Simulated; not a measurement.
## TiCo: what the settings do to the optical spectrum

How far do the settings move the optical read-outs of TiCo?

Method: DFT, PBE, plane-wave PAW, default files, scalar-relativistic, independent-particle optical response without local fields.

Report form: the programs' logs are mostly left out.

## Step 1: Starting point

Symmetry: Pm-3m, No. 221, cubic system. Conventional cell: a = 2.986 Å, b = 2.986 Å, c = 2.986 Å, α = 90.00°, β = 90.00°, γ = 90.00°. Nearest to Co lie 8 Ti at 2.59 Å. Ti has 8 Co at 2.59 Å nearest. Farther neighbours are not listed.

## Step 2: Spectrum

The spectrum is a sum over vertical transitions between filled and empty bands at the fixed density, so many empty bands are needed.

Contents of input.yaml:

```yaml
crystal:
  lattice:
    - [2.98611099, 0.0, 0.0]
    - [0.0, 2.98611099, 0.0]
    - [0.0, 0.0, 2.98611099]
  atoms:
    - { symbol: Co, position: [0.5, 0.5, 0.5] }
    - { symbol: Ti, position: [0.0, 0.0, 0.0] }
kpoints:
  mp_grid: { grid: [10, 10, 10] }
scf:
  occupations: { method: fermi_dirac, width: 0.05 }
hamiltonian:
  xc: pbe
  pseudopotentials: { kind: paw }
output:
  optics:
    e_range: [0, 20]
    de: 0.05
    sigma: 0.1
    drude_damping: 0.05
    nscf_kmesh: { grid: [12, 12, 12] }
    bands: { spectra_wanted_up_to: 20 }
```

On the command line:

```bash
dft run input.yaml --threads 4 --pin off --max-ram 8192MiB --backend cpu --events-out ev --progress --plain --runs-dir out
```

It took 9.8 s on 4 threads of Arm Neoverse V2, shared host; peak memory 1 GiB; 36 s of CPU time.

This run has no spin polarisation, although Co can carry a moment.

Numbers from this step:

| Quantity | Value |
| --- | --- |
| main peak of the optical conductivity above 1 eV, first axis | 2.525 eV |
| Drude plasma energy, first axis | 5.688 eV |
| bands summed | 36 |
| spectra valid up to | 31.57 eV |
| program's estimate of the k-sum error in Im epsilon | 0.25 % |
| electrons in the f-sum | 14.23 |

The Im ε, any direction has structure finer than the step of the table below, so its rows give means over 0.5 eV, whole bins alone (the curve runs from 0.3 to 20 eV). Peaks (eV: height): 2.50: 40.6, 3.90: 25.4.

Im ε, any direction against photon energy; means over each step:

| photon energy (eV) | Im ε, any direction |
| --- | --- |
| 1.0 | 16.1 |
| 1.5 | 14.6 |
| 2.0 | 24.1 |
| 2.5 | 35.1 |
| 3.0 | 20.6 |
| 3.5 | 20.5 |
| 4.0 | 23.0 |
| 4.5 | 11.3 |
| 5.0 | 6.48 |
| 5.5 | 4.72 |
| 6.0 | 2.94 |
| 6.5 | 3.99 |
| 7.0 | 2.31 |
| 7.5 | 2.68 |
| 8.0 | 2.77 |
| 8.5 | 2.14 |
| 9.0 | 1.90 |
| 9.5 | 2.35 |
| 10.0 | 2.42 |
| 10.5 | 2.41 |
| 11.0 | 2.00 |
| 11.5 | 1.80 |
| 12.0 | 1.61 |
| 12.5 | 1.49 |
| 13.0 | 1.37 |
| 13.5 | 1.28 |
| 14.0 | 1.19 |
| 14.5 | 1.09 |
| 15.0 | 1.02 |
| 15.5 | 0.927 |
| 16.0 | 0.923 |
| 16.5 | 0.905 |
| 17.0 | 0.884 |
| 17.5 | 0.944 |
| 18.0 | 1.08 |
| 18.5 | 1.01 |
| 19.0 | 0.891 |
| 19.5 | 0.863 |

## Step 3: Functional LDA

The cell stays as it is, so only the potential changes with the functional.

This step: DFT, LDA, plane-wave PAW, default files, scalar-relativistic, independent-particle optical response without local fields.

input.yaml, as its differences from that of step 2:

```diff
@@ -13,3 +13,3 @@
 hamiltonian:
-  xc: pbe
+  xc: lda
   pseudopotentials: { kind: paw }
```

It took 10 s on 4 threads; peak memory 1 GiB.

Read-outs, printed or worked out from the files:

| Property | Result |
| --- | --- |
| main peak of the optical conductivity above 1 eV, first axis | 2.506 eV |
| Drude plasma energy, first axis | 5.738 eV |
| spectra valid up to | 31.36 eV |
| program's estimate of the k-sum error in Im epsilon | 0.24 % |
| electrons in the f-sum | 14.21 |

The Im ε has structure finer than the step of the table below, so its rows give means over 0.5 eV, whole bins alone (the curve runs from 0.3 to 20 eV). Peaks (eV: height): base run 2.50: 40.6, 3.90: 25.4; functional LDA 2.50: 40.8, 3.90: 24.8.

The runs together. The Im ε by photon energy; means over each step:

| photon energy (eV) | base run | functional LDA |
| --- | --- | --- |
| 1.0 | 16.1 | 17.8 |
| 1.5 | 14.6 | 16.2 |
| 2.0 | 24.1 | 24.9 |
| 2.5 | 35.1 | 35.5 |
| 3.0 | 20.6 | 20.3 |
| 3.5 | 20.5 | 20.2 |
| 4.0 | 23.0 | 22.7 |
| 4.5 | 11.3 | 11.2 |
| 5.0 | 6.48 | 6.47 |
| 5.5 | 4.72 | 4.69 |
| 6.0 | 2.94 | 2.94 |
| 6.5 | 3.99 | 4.00 |
| 7.0 | 2.31 | 2.33 |
| 7.5 | 2.68 | 2.60 |
| 8.0 | 2.77 | 2.77 |
| 8.5 | 2.14 | 2.09 |
| 9.0 | 1.90 | 2.01 |
| 9.5 | 2.35 | 2.25 |
| 10.0 | 2.42 | 2.30 |
| 10.5 | 2.41 | 2.32 |
| 11.0 | 2.00 | 1.96 |
| 11.5 | 1.80 | 1.76 |
| 12.0 | 1.61 | 1.56 |
| 12.5 | 1.49 | 1.44 |
| 13.0 | 1.37 | 1.33 |
| 13.5 | 1.28 | 1.25 |
| 14.0 | 1.19 | 1.17 |
| 14.5 | 1.09 | 1.07 |
| 15.0 | 1.02 | 0.996 |
| 15.5 | 0.927 | 0.919 |
| 16.0 | 0.923 | 0.915 |
| 16.5 | 0.905 | 0.898 |
| 17.0 | 0.884 | 0.875 |
| 17.5 | 0.944 | 0.920 |
| 18.0 | 1.08 | 1.07 |
| 18.5 | 1.01 | 1.03 |
| 19.0 | 0.891 | 0.886 |
| 19.5 | 0.863 | 0.859 |

The conductivity's main peak above 1 eV goes from 2.52 to 2.51 eV and the Drude plasma energy along the first axis goes from 5.69 to 5.74 eV, at about the same cost.

## Step 4: Functional r2SCAN

The geometry of step 2 again, with the functional and the cutoff changed.

One rung up from the GGA: a meta-GGA.

This step: DFT, r2SCAN, plane-wave PAW, default files, scalar-relativistic, independent-particle optical response without local fields.

input.yaml, as its differences from that of step 3:

```diff
@@ -13,3 +13,3 @@
 hamiltonian:
-  xc: lda
+  xc: r2scan
   pseudopotentials: { kind: paw }
```

Total energies of two functionals don't compare. The cutoff isn't typed and follows the default for these files.

The job ended after 15 s (4 threads; peak memory 1.1 GiB; 55 s of CPU time).

Numbers from this step:

```
main peak of the optical conductivity above 1 eV, first axis : 4.170 eV
Drude plasma energy, first axis                              : 5.689 eV
spectra valid up to                                          : 33.38 eV
program's estimate of the k-sum error in Im epsilon          : 0.27 %
electrons in the f-sum                                       : 14.90
```

The Im ε has structure finer than the step of the table below, so its rows give means over 0.5 eV, whole bins alone (the curve runs from 0.3 to 20 eV). Peaks (eV: height): base run 2.50: 40.6, 3.90: 25.4; functional r2SCAN 2.70: 36.8, 4.15: 25.8.

The runs together. Im ε against photon energy; means over each step:

| photon energy (eV) | base run | functional r2SCAN |
| --- | --- | --- |
| 1.0 | 16.1 | 13.1 |
| 1.5 | 14.6 | 9.17 |
| 2.0 | 24.1 | 18.4 |
| 2.5 | 35.1 | 28.7 |
| 3.0 | 20.6 | 26.5 |
| 3.5 | 20.5 | 20.1 |
| 4.0 | 23.0 | 22.3 |
| 4.5 | 11.3 | 16.3 |
| 5.0 | 6.48 | 7.53 |
| 5.5 | 4.72 | 5.19 |
| 6.0 | 2.94 | 3.67 |
| 6.5 | 3.99 | 2.70 |
| 7.0 | 2.31 | 3.85 |
| 7.5 | 2.68 | 2.26 |
| 8.0 | 2.77 | 2.57 |
| 8.5 | 2.14 | 2.95 |
| 9.0 | 1.90 | 1.87 |
| 9.5 | 2.35 | 1.90 |
| 10.0 | 2.42 | 2.44 |
| 10.5 | 2.41 | 2.58 |
| 11.0 | 2.00 | 2.40 |
| 11.5 | 1.80 | 1.99 |
| 12.0 | 1.61 | 1.81 |
| 12.5 | 1.49 | 1.64 |
| 13.0 | 1.37 | 1.52 |
| 13.5 | 1.28 | 1.40 |
| 14.0 | 1.19 | 1.27 |
| 14.5 | 1.09 | 1.17 |
| 15.0 | 1.02 | 1.09 |
| 15.5 | 0.927 | 1.03 |
| 16.0 | 0.923 | 0.922 |
| 16.5 | 0.905 | 0.885 |
| 17.0 | 0.884 | 0.849 |
| 17.5 | 0.944 | 0.827 |
| 18.0 | 1.08 | 0.834 |
| 18.5 | 1.01 | 0.957 |
| 19.0 | 0.891 | 1.05 |
| 19.5 | 0.863 | 0.925 |

The conductivity's main peak above 1 eV, at 2.52 eV before, now lies at 4.17 eV (another peak of like height takes the lead) and the Drude plasma energy along the first axis stays at 5.69 eV, at 1.5 times the base run's time.

## Step 5: Runs side by side

Times are for 4 threads of Arm Neoverse V2, shared host. Results by setting:

| no. | run | main peak of the optical conductivity above 1 eV, first axis (eV) | Drude plasma energy, first axis (eV) | time | memory (GiB) |
| --- | --- | --- | --- | --- | --- |
| 1 | spectrum | 2.525 | 5.688 | 9.8 s | 1.0 |
| 2 | functional LDA | 2.506 | 5.738 | 10 s | 1.0 |
| 3 | functional r2SCAN | 4.170 | 5.689 | 15 s | 1.1 |

## Step 6: What came out

| Quantity | Value |
| --- | --- |
| main peak of the optical conductivity above 1 eV, first axis | 2.52 eV |
| Drude plasma energy, first axis | 5.69 eV |

What this shows: The Drude plasma energy along the first axis changes by under 1 % in “functional LDA” and “functional r2SCAN”. Along x the bare Drude plasma energy is 5.7 eV; Re ε first rises through zero at 1.28 eV, far lower, because interband transitions screen the carriers. Im ε is 12 there, so the loss peak at that energy is weak. In the base run ε includes the program's bounded estimate of what the bands above those summed add. The carriers' damping of 0.05 eV is typed, not computed; at 0.8 eV the carriers give 14 % of Im ε along the first axis; the rest comes from the sum over bands, which at low energy also holds close bands and the noise of the mesh. The run has no spin polarisation; magnetic order or correlation, untested here, could change the spectrum. The Fermi-Dirac width of 0.05 eV acts as an electron temperature of 580 K in the carriers' term.

[Logs are printed without paths, hosts, clocks, repeated set-up lines and the standing remarks that a program may print on its own settings, such as how far it seeks lower states.]

[Hosts, paths, dates, database ids (printed as entryN), source tags and the programs' standing remarks are cut or masked in the printed files.]
